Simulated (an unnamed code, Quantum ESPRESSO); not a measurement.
# Mode couplings of BaBi3 (Pm-3m) in a second program, part 3 of 4

Each step names its level of theory.

So far, highest frequency, solved or plainly interpolated (cm⁻¹): step 3 (matrix elements on the k mesh: PseudoDojo files, cutoff …) 113. The relaxed cell has a = 5.055 Å (conventional setting).

### 4. Ground state with pw.x

ph.x needs a tightly converged ground state on the same k mesh; the cell is that of the step before.

This step: DFT PBEsol, scalar-relativistic, plane waves, PseudoDojo norm-conserving pseudopotentials (Quantum ESPRESSO 7.5).

pw.in reads:

```
&CONTROL
  calculation = 'scf'
  prefix      = 'x'
  outdir      = './tmp'
  pseudo_dir  = './pseudo'
  tprnfor     = .true.
  tstress     = .true.
/
&SYSTEM
  ibrav       = 1
  celldm(1)   = 9.55254509
  nat         = 4
  ntyp        = 2
  ecutwfc     = 66.0
  ecutrho     = 264.0
  occupations = 'smearing'
  smearing    = 'fd'
  degauss     = 0.00734986
  nbnd        = 43
/
&ELECTRONS
  conv_thr    = 1.0d-11
  mixing_beta = 0.5
/
ATOMIC_SPECIES
 Ba    137.3270  Ba.upf
 Bi    208.9804  Bi.upf
ATOMIC_POSITIONS crystal
 Ba     0.000000000   0.000000000   0.000000000
 Bi     0.000000000   0.500000000   0.500000000
 Bi     0.500000000   0.000000000   0.500000000
 Bi     0.500000000   0.500000000   0.000000000
K_POINTS automatic
 4 4 4 0 0 0
```

Started as:

```sh
> OMP_NUM_THREADS=1 mpirun -n 8 pw.x -nk 8 -in pw.in > pw.x.log
```

The log of the run:

```text
Program PWSCF v.7.5

     This program is part of the open-source Quantum ESPRESSO suite
     for quantum simulation of materials; please cite
         "P. Giannozzi et al., J. Phys.:Condens. Matter 21 395502 (2009);
         "P. Giannozzi et al., J. Phys.:Condens. Matter 29 465901 (2017);
         "P. Giannozzi et al., J. Chem. Phys. 152 154105 (2020);
     in publications or presentations arising from this work. More details at

     G-vector sticks info
     --------------------
     sticks:   dense  smooth     PW     G-vecs:    dense   smooth      PW
     Sum        1917    1917    553                63077    63077    9771

     Using Slab Decomposition

     bravais-lattice index     =            1
     lattice parameter (alat)  =       9.5525  a.u.
     unit-cell volume          =     871.6804 (a.u.)^3
     number of atoms/cell      =            4
     number of atomic types    =            2
     number of electrons       =        55.00
     number of Kohn-Sham states=           43
     kinetic-energy cutoff     =      66.0000  Ry
     charge density cutoff     =     264.0000  Ry
     scf convergence threshold =      1.0E-11
     mixing beta               =       0.5000
     number of iterations used =            8  plain     mixing
     Exchange-correlation= PBESOL
                           (   1   4  10   8   0   0   0)

     celldm(1)=   9.552545  celldm(2)=   0.000000  celldm(3)=   0.000000
     celldm(4)=   0.000000  celldm(5)=   0.000000  celldm(6)=   0.000000

     crystal axes: (cart. coord. in units of alat)
               a(1) = (   1.000000   0.000000   0.000000 )
               a(2) = (   0.000000   1.000000   0.000000 )
               a(3) = (   0.000000   0.000000   1.000000 )

     reciprocal axes: (cart. coord. in units 2 pi/alat)
               b(1) = (  1.000000  0.000000  0.000000 )
               b(2) = (  0.000000  1.000000  0.000000 )
               b(3) = (  0.000000  0.000000  1.000000 )

     PseudoPot. # 1 for Ba read from file:
     ./pseudo/Ba.upf
     Pseudo is Norm-conserving + core correction, Zval = 10.0
     Using radial grid of 1936 points,  6 beta functions with:
                l(1) =   0
                l(2) =   0
                l(3) =   1
                l(4) =   1
                l(5) =   2
                l(6) =   2

     PseudoPot. # 2 for Bi read from file:
     ./pseudo/Bi.upf
     Pseudo is Norm-conserving + core correction, Zval = 15.0
     Using radial grid of 1472 points,  6 beta functions with:
                l(1) =   0
                l(2) =   0
                l(3) =   1
                l(4) =   1
                l(5) =   2
                l(6) =   2

     atomic species   valence    mass     pseudopotential
     Ba               10.00   137.32700     Ba( 1.00)
     Bi               15.00   208.98040     Bi( 1.00)

     48 Sym. Ops., with inversion, found

   Cartesian axes

     site n.     atom                  positions (alat units)
         1        Ba     tau(   1) = (   0.0000000   0.0000000   0.0000000  )
         2        Bi     tau(   2) = (   0.0000000   0.5000000   0.5000000  )
         3        Bi     tau(   3) = (   0.5000000   0.0000000   0.5000000  )
         4        Bi     tau(   4) = (   0.5000000   0.5000000   0.0000000  )

     number of k points=    10  Fermi-Dirac smearing, width (Ry)=  0.0073
                       cart. coord. in units 2pi/alat
        k(    1) = (   0.0000000   0.0000000   0.0000000), wk =   0.0312500
        k(    2) = (   0.0000000   0.0000000   0.2500000), wk =   0.1875000
        k(    3) = (   0.0000000   0.0000000  -0.5000000), wk =   0.0937500
        k(    4) = (   0.0000000   0.2500000   0.2500000), wk =   0.3750000
        k(    5) = (   0.0000000   0.2500000  -0.5000000), wk =   0.3750000
        k(    6) = (   0.0000000  -0.5000000  -0.5000000), wk =   0.0937500
        k(    7) = (   0.2500000   0.2500000   0.2500000), wk =   0.2500000
        k(    8) = (   0.2500000   0.2500000  -0.5000000), wk =   0.3750000
        k(    9) = (   0.2500000  -0.5000000  -0.5000000), wk =   0.1875000
        k(   10) = (  -0.5000000  -0.5000000  -0.5000000), wk =   0.0312500

     Dense  grid:    63077 G-vectors     FFT dimensions: (  50,  50,  50)

     Initial potential from superposition of free atoms

     starting charge      54.9824, renormalised to      55.0000
     Starting wfcs are   32 randomized atomic wfcs +   11 random wfcs

     Self-consistent Calculation

     iteration #  1     ecut=    66.00 Ry     beta= 0.50
     Davidson diagonalization with overlap
     ethr =  1.00E-02,  avg # of iterations =  4.7

     Threshold (ethr) on eigenvalues was too large:
     Diagonalizing with lowered threshold

     Davidson diagonalization with overlap
     ethr =  1.12E-04,  avg # of iterations =  5.2

     total energy              =    -547.90479871 Ry
     estimated scf accuracy    <       0.06478299 Ry

     iteration #  2     ecut=    66.00 Ry     beta= 0.50
     Davidson diagonalization with overlap
     ethr =  1.18E-04,  avg # of iterations =  2.8

     total energy              =    -547.92217059 Ry
     estimated scf accuracy    <       0.00397520 Ry

     iteration #  3     ecut=    66.00 Ry     beta= 0.50
     Davidson diagonalization with overlap
     ethr =  7.23E-06,  avg # of iterations =  4.7

     total energy              =    -547.92285799 Ry
     estimated scf accuracy    <       0.00029465 Ry

     iteration #  4     ecut=    66.00 Ry     beta= 0.50
     Davidson diagonalization with overlap
     ethr =  5.36E-07,  avg # of iterations =  3.6

     total energy              =    -547.92288021 Ry
     estimated scf accuracy    <       0.00002306 Ry

     iteration #  5     ecut=    66.00 Ry     beta= 0.50
     Davidson diagonalization with overlap
     ethr =  4.19E-08,  avg # of iterations =  2.0

     total energy              =    -547.92288227 Ry
     estimated scf accuracy    <       0.00000066 Ry

     iteration #  6     ecut=    66.00 Ry     beta= 0.50
     Davidson diagonalization with overlap
     ethr =  1.20E-09,  avg # of iterations =  2.4

     total energy              =    -547.92288243 Ry
     estimated scf accuracy    <       0.00000003 Ry

     iteration #  7     ecut=    66.00 Ry     beta= 0.50
     Davidson diagonalization with overlap
     ethr =  5.66E-11,  avg # of iterations =  2.6

     total energy              =    -547.92288243 Ry
     estimated scf accuracy    <          1.1E-09 Ry

     iteration #  8     ecut=    66.00 Ry     beta= 0.50
     Davidson diagonalization with overlap
     ethr =  1.97E-12,  avg # of iterations =  2.8

     total energy              =    -547.92288243 Ry
     estimated scf accuracy    <          1.3E-10 Ry

     iteration #  9     ecut=    66.00 Ry     beta= 0.50
     Davidson diagonalization with overlap
     ethr =  2.42E-13,  avg # of iterations =  2.0

     total energy              =    -547.92288243 Ry
     estimated scf accuracy    <          2.1E-11 Ry

     iteration # 10     ecut=    66.00 Ry     beta= 0.50
     Davidson diagonalization with overlap
     ethr =  1.00E-13,  avg # of iterations =  1.0

     End of self-consistent calculation

          k = 0.0000 0.0000 0.0000 (  7881 PWs)   bands (ev):

   -16.2744 -11.3087 -11.3087 -11.3087 -11.3050 -11.2123 -11.2123 -11.2000
   -11.2000 -11.1939 -11.1939 -11.1939 -11.1219 -11.1219 -11.1219 -11.1064
    -1.6034  -1.6034  -1.6034  -1.0839   1.8701   1.8701   8.3384   8.3384
     8.3384  11.7187  11.7187  11.7187  13.1679  13.1679  13.7365  13.9081
    13.9081  13.9081  14.5188  14.5188  14.5188  17.9227  19.9484  19.9484
    19.9484  20.3428  22.2953

          k = 0.0000 0.0000 0.2500 (  7869 PWs)   bands (ev):

   -16.2712 -11.3060 -11.2930 -11.2831 -11.2831 -11.2168 -11.2069 -11.2033
   -11.1966 -11.1955 -11.1955 -11.1951 -11.1491 -11.1491 -11.1219 -11.1189
    -1.9826  -1.5790  -1.5790  -0.4646   1.4478   1.9254   8.4120   8.4120
     8.8107  10.2452  10.9980  10.9980  12.5649  13.7454  13.7454  13.9334
    14.0217  14.9103  15.5208  15.6061  15.6061  18.3097  18.9465  20.6918
    21.2751  21.2751  22.3493

          k = 0.0000 0.0000-0.5000 (  7920 PWs)   bands (ev):

   -16.2679 -11.3031 -11.2748 -11.2337 -11.2275 -11.2275 -11.2144 -11.2144
   -11.2075 -11.2013 -11.1995 -11.1889 -11.1889 -11.1755 -11.1391 -11.1219
    -2.1890  -1.5543  -1.5543   0.4700   0.5402   1.9835   8.4586   8.4586
     9.5133   9.8651  10.6890  10.6890  10.8831  13.0631  13.0631  14.1549
    14.7483  16.5095  17.5968  17.7281  17.8699  17.8699  18.1148  18.9985
    19.9441  19.9441  22.1060

          k = 0.0000 0.2500 0.2500 (  7867 PWs)   bands (ev):

   -16.2686 -11.2863 -11.2860 -11.2751 -11.2661 -11.2236 -11.2098 -11.2089
[...]
20.0153  20.6527  21.0506

          k = 0.0000 0.2500-0.5000 (  7888 PWs)   bands (ev):

[...]
19.6640  19.6793  21.0007

          k = 0.0000-0.5000-0.5000 (  7884 PWs)   bands (ev):

[...]
20.7625  20.7625  21.4349

          k = 0.2500 0.2500 0.2500 (  7904 PWs)   bands (ev):

[...]
19.4443  21.3827  21.5626

          k = 0.2500 0.2500-0.5000 (  7912 PWs)   bands (ev):

[...]
20.0123  21.1382  21.1770

          k = 0.2500-0.5000-0.5000 (  7844 PWs)   bands (ev):

[...]
-1.8186  -1.8186  -1.6176   0.6782   0.9941   0.9941   7.2840   7.7794
     8.8240   8.8240  12.4945  12.4945  12.6964  13.8813  14.7177  14.7518
    15.3476  15.9225  16.6814  16.8561  16.8561  18.4841  18.4841  19.7839
    20.8969  20.8973  21.5414

          k =-0.5000-0.5000-0.5000 (  7784 PWs)   bands (ev):

   -16.2638 -11.2709 -11.2709 -11.2709 -11.2442 -11.2442 -11.2442 -11.2296
   -11.2016 -11.2016 -11.2016 -11.1785 -11.1785 -11.1190 -11.1190 -11.1190
    -1.7175  -1.7175  -1.7175   0.8208   0.8208   0.8208   6.4527   8.4256
     8.4256   8.4256  14.1994  14.5959  14.5959  14.5959  14.8069  14.8069
    15.2282  15.2282  15.2282  15.5006  15.5006  19.6788  19.6788  19.9610
    19.9613  19.9613  20.0688

     the Fermi energy is    11.3326 ev

!    total energy              =    -547.92288243 Ry
     estimated scf accuracy    <          6.1E-13 Ry
     smearing contrib. (-TS)   =      -0.00320182 Ry
     internal energy E=F+TS    =    -547.91968061 Ry

     The total energy is F=E-TS. E is the sum of the following terms:
     one-electron contribution =    -142.19845786 Ry
     hartree contribution      =     103.91579459 Ry
     xc contribution           =    -142.23974681 Ry
     ewald contribution        =    -367.39727053 Ry

     convergence has been achieved in  10 iterations

     Forces acting on atoms (cartesian axes, Ry/au):

     atom    1 type  1   force =     0.00000000    0.00000000    0.00000000
     atom    2 type  2   force =     0.00000000    0.00000000    0.00000000
     atom    3 type  2   force =     0.00000000    0.00000000    0.00000000
     atom    4 type  2   force =     0.00000000    0.00000000    0.00000000

     Total force =     0.000000     Total SCF correction =     0.000000

     Computing stress (Cartesian axis) and pressure

          total   stress  (Ry/bohr**3)                   (kbar)     P=        3.17
   0.00002154   0.00000000   0.00000000            3.17        0.00        0.00
   0.00000000   0.00002154   0.00000000            0.00        3.17        0.00
   0.00000000   0.00000000   0.00002154            0.00        0.00        3.17

     Writing all to output data dir ./tmp/x.save/ :
     XML data file, charge density, pseudopotentials, collected wavefunctions

   JOB DONE.
```

Hardware: 8 MPI ranks of Intel Xeon at 2.70GHz, shared host.

Numbers from this step:

| Item | Value |
| --- | --- |
| pressure | 0.317 GPa |

With these potentials, mesh and smearing the cell is at 0.32 GPa.

(Part 3 of 4 ends here.)

[Logs are printed without paths, hosts, clocks, repeated set-up lines and the standing remarks that a program may print on its own settings, such as how far it seeks lower states.]

[Hosts, paths, dates, database ids (printed as entryN), source tags and the programs' standing remarks are cut or masked in the printed files.]
